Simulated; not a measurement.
# ZnAu (Pm-3m): vibrational entropy S against temperature, fitted and tested on a withheld row

System: ZnAu (Pm-3m), 1 Zn and 1 Au in the cell. Cell as run: a = 3.128, b = 3.128, c = 3.128 Å, angles 90.0, 90.0, 90.0°, 2 atoms. From the study “ZnAu (Pm-3m): phonons and vibrational spectra”.

Method: DFT PBEsol, scalar-relativistic, plane waves, PAW; PAW set soft_1. Settings shared by all rows: cutoff 420 eV, 16×16×16 k-mesh, 4×4×4 q-mesh, Methfessel-Paxton occupations, smearing width 0.2 eV, PAW set soft 1. The program's warnings: eigensolver not converged and vibrations at or below zero. No mode is imaginary at the 10 irreducible wavevectors solved, but between them the interpolated path dips to 3.1i cm⁻¹, so stability is not settled. The phonon runs are without spin polarisation, although the cell has an odd electron count. Spin-orbit coupling is left out, which can matter for the heavy elements here. A phonon run warned that its eigensolver left some bands unconverged in a pass. These are harmonic frequencies at zero temperature: anharmonic shifts, linewidths and thermal expansion are left out.

Harmonic thermodynamic functions per atom, from the density of states. Interpolated from a 4×4×4 q mesh.

Computed values, one withheld:

```
temperature (K)  vibrational entropy S (J/mol-atom/K)
              0                                  0.00
             50                                 10.37
            100                                 22.21
            200                                 37.63
            300                                 47.36
            400                                 54.40
            500                                     ?
            600                                 64.42
            700                                 68.24
            800                                 71.56
            900                                 74.48
           1000                                 77.10
```

**Question.** Choose a law, fit it, and give the withheld vibrational entropy S (temperature = 500 K).

**Law.** At high temperature the harmonic entropy is S = 3R [ln(T/θ₀) + 1] + b/T², with kθ₀ the geometric mean of ħω, so S − 3R ln T is a straight line in 1/T² (3R = 24.943 J/(mol K), T in K). Only rows from 300 K up are used. In symbols, S − 3R ln T = c0 + c1 (10⁴/T²), with vibrational entropy S in J/mol-atom/K.

**Fit.** Least squares on 7 rows: the means are 0.0371096 for 10⁴/T² and -95.1202 for S − 3R ln T; the sums about the means are Sxx = 0.00829651 and Sxy = 0.0235492. So c1 = Sxy/Sxx = 2.8384 and c0 = -95.1202 − c1 × 0.0371096 = -95.2255.

```
temperature (K)    10⁴/T²  S − 3R ln T  computed     fit  computed − fit
            300   0.11111     -94.9117     47.36  47.362          -0.002
            400    0.0625     -95.0475     54.40  54.399           0.001
            600  0.027778     -95.1412     64.42  64.415           0.005
            700  0.020408     -95.1662     68.24  68.239           0.001
            800  0.015625     -95.1769     71.56  71.556           0.004
            900  0.012346     -95.1949     74.48  74.484          -0.004
           1000      0.01     -95.2029     77.10  77.106          -0.006
```

The intercept is 3R (1 − ln θ₀), so θ₀ = exp(1 − c0/3R) = 124 K, or 86 cm⁻¹.

**Prediction.** At temperature = 500 K, 10⁴/T² = 0.04, the fit gives S − 3R ln T = -95.1120, so the law predicts 59.901 J/mol-atom/K. The computed value is 59.90 J/mol-atom/K, within one unit of its last digit of the prediction. The row lies between fitted rows, so this is an interpolation.

Run time: 12 min on 4 threads of Arm Neoverse V1, shared host (DFPT phonons, PBEsol, ZnAu, 2 atoms, k-mesh 16×16×16, cutoff 420 eV, q-mesh 4×4×4).

[Logs are printed without paths, hosts, clocks, repeated set-up lines and the standing remarks that a program may print on its own settings, such as how far it seeks lower states.]

[Hosts, paths, dates, database ids (printed as entryN), source tags and the programs' standing remarks are cut or masked in the printed files.]
